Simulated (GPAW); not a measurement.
# BaO2 (I4/mmm): changed settings of a GW run in GPAW

What do changed inputs do to GW on BaO2 (I4/mmm)?

Method: LDA and many-body steps on it, plane waves, in GPAW 26.7.0.

## Step 1: The structure

The structure is tetragonal, space group I4/mmm (No. 139). The conventional cell has a = 3.802 Å, b = 3.802 Å, c = 6.779 Å, α = 90.00°, β = 90.00°, γ = 90.00°. Nearest to Ba lie 10 O at 2.65 to 2.79 Å. O has 1 O at 1.48 Å and 5 Ba at 2.65 to 2.79 Å nearest. Farther neighbours and most contacts between anions are not listed.

Coordinates:

```cif
data_structure
_symmetry_space_group_name_H-M 'P 1'
_symmetry_Int_Tables_number 1
_cell_length_a 4.3259
_cell_length_b 4.3259
_cell_length_c 4.3259
_cell_angle_alpha 127.869
_cell_angle_beta 127.869
_cell_angle_gamma 76.838
_cell_volume 48.98
loop_
_atom_site_label
_atom_site_type_symbol
_atom_site_fract_x
_atom_site_fract_y
_atom_site_fract_z
_atom_site_occupancy
Ba1 Ba 0.00000 0.00000 0.00000 1
O2 O 0.39070 0.39070 0.00000 1
O3 O 0.60930 0.60930 0.00000 1
```

The cell and positions come from the Crystallography Open Database and are kept as given unless a step says otherwise. Spin-orbit coupling is left out unless a step names it.

## Step 2: Base

This step: GPAW 26.7.0; G0W0 on LDA, plane waves, PAW.

G0W0 replaces the xc potential by the self-energy, built once from these orbitals. Only a window of levels is corrected, while the sums run over the empty bands that the input names.

Input file run.py:

```python
import json
import numpy as np
from gpaw.mpi import world
from gpaw.response.g0w0 import G0W0

gw = G0W0('full.gpw',
    filename='gw',
    kpts=[0, 12],
    bands=(9, 13),
    ecut=100,
    nbands=111,
    integrate_gamma='WS',
    mpa={'npoles': 4, 'wrange': [0, 40], 'varpi': 20.0, 'eta0': 0.01, 'eta_rest': 1.0, 'alpha': 1})
gw.calculate()
res = {mode: {k: v for k, v in r.items() if k != 'sigma_eskwn'}
       for mode, r in gw.all_results.items()}

if world.rank == 0:
    with open('result.json', 'w') as f:
        json.dump(res, f, default=lambda x: x.tolist())
```

Started as:

```sh
$ mpirun -n 4 gpaw python run.py
```

Numbers of over 12 decimals in the logs are rounded to 6 here.

What it wrote:

```text
Using integrator: PointIntegrator
FrequencyGridDescriptor(from 0.000+0.010j to 40.000+20.000j eV, 8 points)
Nonperiodic BCs:  [False False False]
Using integrator: PointIntegrator
FrequencyGridDescriptor(from 0.000+0.010j to 40.000+20.000j eV, 8 points)
Nonperiodic BCs:  [False False False]
  ___  _ _ _
 |   || | | |
 | | || | | |
 |__ ||_____|
 |___|

BZ k-points: Symmetries present (total): 16

  [... matrices ...]
64 k-points: 4 x 4 x 4 Monkhorst-Pack grid + [1/8,1/8,1/8]
13 k-points in the irreducible part of the Brillouin zone
       k-points in crystal coordinates                weights
   0:     0.00000000    0.00000000    0.00000000          1/64
   1:     0.25000000   -0.25000000    0.00000000          4/64
   2:     0.25000000   -0.25000000    0.25000000          4/64
   3:     0.25000000    0.00000000    0.00000000          8/64
   4:     0.25000000    0.25000000   -0.25000000          2/64
   5:     0.25000000    0.25000000    0.25000000          2/64
   6:     0.50000000    0.00000000    0.25000000          8/64
   7:     0.50000000    0.00000000    0.50000000          4/64
   8:     0.50000000    0.25000000    0.25000000         16/64
   9:     0.50000000    0.25000000    0.50000000          8/64
          ...
  12:     0.50000000    0.50000000    0.50000000          1/64

Distributing spins, k-points and bands (1 x 2 x 4) over 4 processes
Number of blocks: 1

Quasi particle states:
k-points (IBZ indices): [0, 12]
Band range: (9, 13)
  [... matrices ...]
Computational parameters:
Plane wave cut-off: 100 eV
Number of bands: 111
Coulomb cutoff: None
Broadening: 0.1 eV

fxc modes: GW
Kernel: RPA
Using multipole approximation:
  Number of poles: 4
  Energy range: Re(E[-1]) = 1.470 Hartree
  Imaginary range: Im(E[-1]) = 0.735 Hartree
  Imaginary shift: Im(E[1]) = 0.037 Hartree
  Imaginary Origin shift: Im(E[0])= 0.000 Hartree
Summing all q:

Calculating screened Coulomb potential
No Coulomb truncation
FrequencyGridDescriptor(from 0.000+0.010j to 40.000+20.000j eV, 8 points)
Removing empty qpoint cache files...

Calculating chi0 body with:
    Ground state adapter containing:
    Number of spins: 1
    Number of kpoints: 64
    Number of irreducible kpoints: 13
    Number of completely occupied states: 11
    Number of partially occupied states: 11
    Occupied states memory: 2.622604 M / cpu

    Linear response parametrization:
    q_c: [0.0, 0.0, 0.0]
    Number of frequency points: 8
    Planewave cutoff: 100.0
    Number of bands: 111
    Number of planewaves: 121
    Broadening (eta): 1e-06
    comm.size: 4
    kncomm.size: 4
    blockcomm.size: 1

    Memory estimate of potentially large arrays:
        chi0_wGG: 1.787231 M / cpu
Integrating chi0 body.

Symmetries of q_c:
    Direct symmetries (Uq -> q): 16
    Indirect symmetries (TUq -> q): 0
In total 16 allowed symmetries.

  [... matrices ...]
13 groups of equivalent kpoints. 79.6875% reduction.

Integral kind: response function
Integrating chi0 head and wings.

Symmetries of q_c:
    Direct symmetries (Uq -> q): 16
    Indirect symmetries (TUq -> q): 0
In total 16 allowed symmetries.

  [... matrices ...]
13 groups of equivalent kpoints. 79.6875% reduction.

Integral kind: response function wings

Calculating chi0 body with:
    Ground state adapter containing:
    Number of spins: 1
    Number of kpoints: 64
    Number of irreducible kpoints: 13
    Number of completely occupied states: 11
    Number of partially occupied states: 11
    Occupied states memory: 2.622604 M / cpu

[... the further q-points ...]

Results:
f:      Occupation numbers
eps:     KS-eigenvalues [eV]
vxc:     KS vxc [eV]
exx:     Exact exchange [eV]
sigma:   Self-energies [eV]
dsigma:  Self-energy derivatives
Z:       Renormalization factors
qp:      QP-energies [eV]

k-point 0 (0): (0.000, 0.000, 0.000)                GW
band       f     eps     vxc     exx   sigma  dsigma       Z      qp
                                                                   GW
   9   1.000   5.705 -18.693 -24.187   4.458  -0.329   0.752   4.925
  10   1.000   5.705 -18.693 -24.187   4.458  -0.329   0.752   4.925
  11   0.000  10.081 -11.282  -5.851  -3.879  -0.181   0.847  11.395
  12   0.000  11.343 -12.223  -6.831  -3.856  -0.184   0.845  12.641

k-point 1 (12): (0.500, 0.500, 0.500)                GW
band       f     eps     vxc     exx   sigma  dsigma       Z      qp
                                                                   GW
   9   1.000   6.915 -21.180 -26.691   4.714  -0.326   0.754   6.314
  10   1.000   6.915 -21.180 -26.691   4.714  -0.326   0.754   6.314
  11   0.000   8.887 -10.454  -5.375  -3.716  -0.174   0.852  10.049
  12   0.000  11.186 -21.207 -13.602  -4.703  -0.326   0.754  13.374
```

Wall time 56 s (4 MPI ranks of Arm Neoverse V1, shared host); peak memory 1.3 GiB; 3.7 min of CPU time.

Numbers from this step:

| Item | Value |
| --- | --- |
| G0W0 gap on the points computed | 3.735 eV |
| least direct G0W0 gap on the computed points | 3.735 eV |
| Z at the valence top | 0.7543 |
| Z at the conduction bottom | 0.8517 |
| starting gap on the mesh | 1.972 eV |
| k of the valence top | 0.5, 0.5, 0.5 |
| k of the conduction bottom | 0.5, 0.5, 0.5 |

The gap on the mesh goes from 1.97 eV to 3.74 eV, a correction of +1.76 eV.

## Step 3: Number of poles

run.py: that of step 2 with these lines changed.

```diff
@@ -12,3 +12,3 @@
     integrate_gamma='WS',
-    mpa={'npoles': 4, 'wrange': [0, 40], 'varpi': 20.0, 'eta0': 0.01, 'eta_rest': 1.0, 'alpha': 1})
+    mpa={'npoles': 8, 'wrange': [0, 30], 'varpi': 20.0, 'eta0': 0.01, 'eta_rest': 1.0, 'alpha': 1})
 gw.calculate()
```

Started as:

```sh
$ mpirun -n 4 gpaw python run.py
```

What it wrote:

```text
Using integrator: PointIntegrator
FrequencyGridDescriptor(from 0.000+0.010j to 30.000+20.000j eV, 16 points)
Nonperiodic BCs:  [False False False]
Using integrator: PointIntegrator
FrequencyGridDescriptor(from 0.000+0.010j to 30.000+20.000j eV, 16 points)
Nonperiodic BCs:  [False False False]
  ___  _ _ _
 |   || | | |
 | | || | | |
 |__ ||_____|
 |___|

BZ k-points: Symmetries present (total): 16

  [... matrices ...]
64 k-points: 4 x 4 x 4 Monkhorst-Pack grid + [1/8,1/8,1/8]
13 k-points in the irreducible part of the Brillouin zone
       k-points in crystal coordinates                weights
   0:     0.00000000    0.00000000    0.00000000          1/64
   1:     0.25000000   -0.25000000    0.00000000          4/64
   2:     0.25000000   -0.25000000    0.25000000          4/64
[...]
9:     0.50000000    0.25000000    0.50000000          8/64
          ...
  12:     0.50000000    0.50000000    0.50000000          1/64

Distributing spins, k-points and bands (1 x 2 x 4) over 4 processes
Number of blocks: 1

Quasi particle states:
k-points (IBZ indices): [0, 12]
Band range: (9, 13)
  [... matrices ...]
Computational parameters:
Plane wave cut-off: 100 eV
Number of bands: 111
Coulomb cutoff: None
Broadening: 0.1 eV

fxc modes: GW
Kernel: RPA
Using multipole approximation:
  Number of poles: 8
  Energy range: Re(E[-1]) = 1.102 Hartree
  Imaginary range: Im(E[-1]) = 0.735 Hartree
  Imaginary shift: Im(E[1]) = 0.037 Hartree
  Imaginary Origin shift: Im(E[0])= 0.000 Hartree
Summing all q:

Calculating screened Coulomb potential
No Coulomb truncation
FrequencyGridDescriptor(from 0.000+0.010j to 30.000+20.000j eV, 16 points)
Removing empty qpoint cache files...

Calculating chi0 body with:
    Ground state adapter containing:
    Number of spins: 1
[...]
q_c: [0.0, 0.0, 0.0]
    Number of frequency points: 16
    Planewave cutoff: 100.0
    Number of bands: 111
    Number of planewaves: 121
    Broadening (eta): 1e-06
    comm.size: 4
    kncomm.size: 4
    blockcomm.size: 1

    Memory estimate of potentially large arrays:
        chi0_wGG: 3.574462890625 M / cpu
Integrating chi0 body.

Symmetries of q_c:
    Direct symmetries (Uq -> q): 16
    Indirect symmetries (TUq -> q): 0
In total 16 allowed symmetries.

  [... matrices ...]
13 groups of equivalent kpoints. 79.6875% reduction.

Integral kind: response function
Integrating chi0 head and wings.

Symmetries of q_c:
    Direct symmetries (Uq -> q): 16
    Indirect symmetries (TUq -> q): 0
In total 16 allowed symmetries.

  [... matrices ...]
13 groups of equivalent kpoints. 79.6875% reduction.

Integral kind: response function wings

Calculating chi0 body with:
    Ground state adapter containing:
    Number of spins: 1
    Number of kpoints: 64
    Number of irreducible kpoints: 13
    Number of completely occupied states: 11
    Number of partially occupied states: 11
    Occupied states memory: 2.622604 M / cpu

[... the further q-points ...]

Results:
f:      Occupation numbers
eps:     KS-eigenvalues [eV]
vxc:     KS vxc [eV]
exx:     Exact exchange [eV]
sigma:   Self-energies [eV]
dsigma:  Self-energy derivatives
Z:       Renormalization factors
qp:      QP-energies [eV]

k-point 0 (0): (0.000, 0.000, 0.000)                GW
band       f     eps     vxc     exx   sigma  dsigma       Z      qp
                                                                   GW
   9   1.000   5.705 -18.693 -24.187   4.466  -0.334   0.750   4.934
  10   1.000   5.705 -18.693 -24.187   4.466  -0.334   0.750   4.934
  11   0.000  10.081 -11.282  -5.851  -3.847  -0.187   0.843  11.416
[...]
k-point 1 (12): (0.500, 0.500, 0.500)                GW
band       f     eps     vxc     exx   sigma  dsigma       Z      qp
                                                                   GW
[...]
11   0.000   8.887 -10.454  -5.375  -3.686  -0.179   0.848  10.069
  12   0.000  11.186 -21.207 -13.602  -4.677  -0.327   0.754  13.393
```

The job ended after 76 s (4 MPI ranks; peak memory 1.3 GiB).

Numbers from this step:

- G0W0 gap on the points computed: 3.756 eV
- least direct G0W0 gap on the computed points: 3.756 eV
- Z at the valence top: 0.7533
- Z at the conduction bottom: 0.8481
- starting gap on the mesh: 1.972 eV
- k of the valence top: 0.5, 0.5, 0.5
- k of the conduction bottom: 0.5, 0.5, 0.5

Against G0W0 in GPAW (4×4×4 mesh, 111 bands, screening to 100 eV, multipole), the gap moves by +0.021 eV.

## Step 4: Side by side

Times are wall times on 4 MPI ranks of Arm Neoverse V1, shared host, good to a factor of about two.

```
            run   mesh  bands  screening cutoff (eV)  DFT gap (eV)  gap on the mesh (eV)  direct (eV)  time
           base  4×4×4    111                    100         1.972                 3.735        3.735  56 s
number of poles  4×4×4    111                    100         1.972                 3.756        3.756  76 s
```

## Step 5: Summary of results

```
base            : 3.735 eV
number of poles : 3.756 eV
known limits    : not at the basis limit; no spin-orbit coupling
```

Number of poles: +0.021 eV against base. Bands and cutoff are finite, so the gap is not at the basis limit. The miss can reach some tenths of an eV and take either sign; the mesh is an error of its own. These stock PAW sets were not made for GW. In the G0W0 runs levels were corrected at 2 k points alone, so a gap called «on the mesh» is the least over those, and an edge elsewhere would be missed. The many-body steps are scalar-relativistic: spin-orbit coupling is not in them.

[Paths, hosts, dates, memory and timing lines, banners, echoed tables and standing remarks are left out of the program output.]

[Logs are printed without paths, hosts, clocks, repeated set-up lines and the standing remarks that a program may print on its own settings, such as how far it seeks lower states.]

[Runs of the session that timed out or met a known fault of the program may be left out.]

[Hosts, paths, dates, database ids (printed as entryN), source tags and the programs' standing remarks are cut or masked in the printed files.]
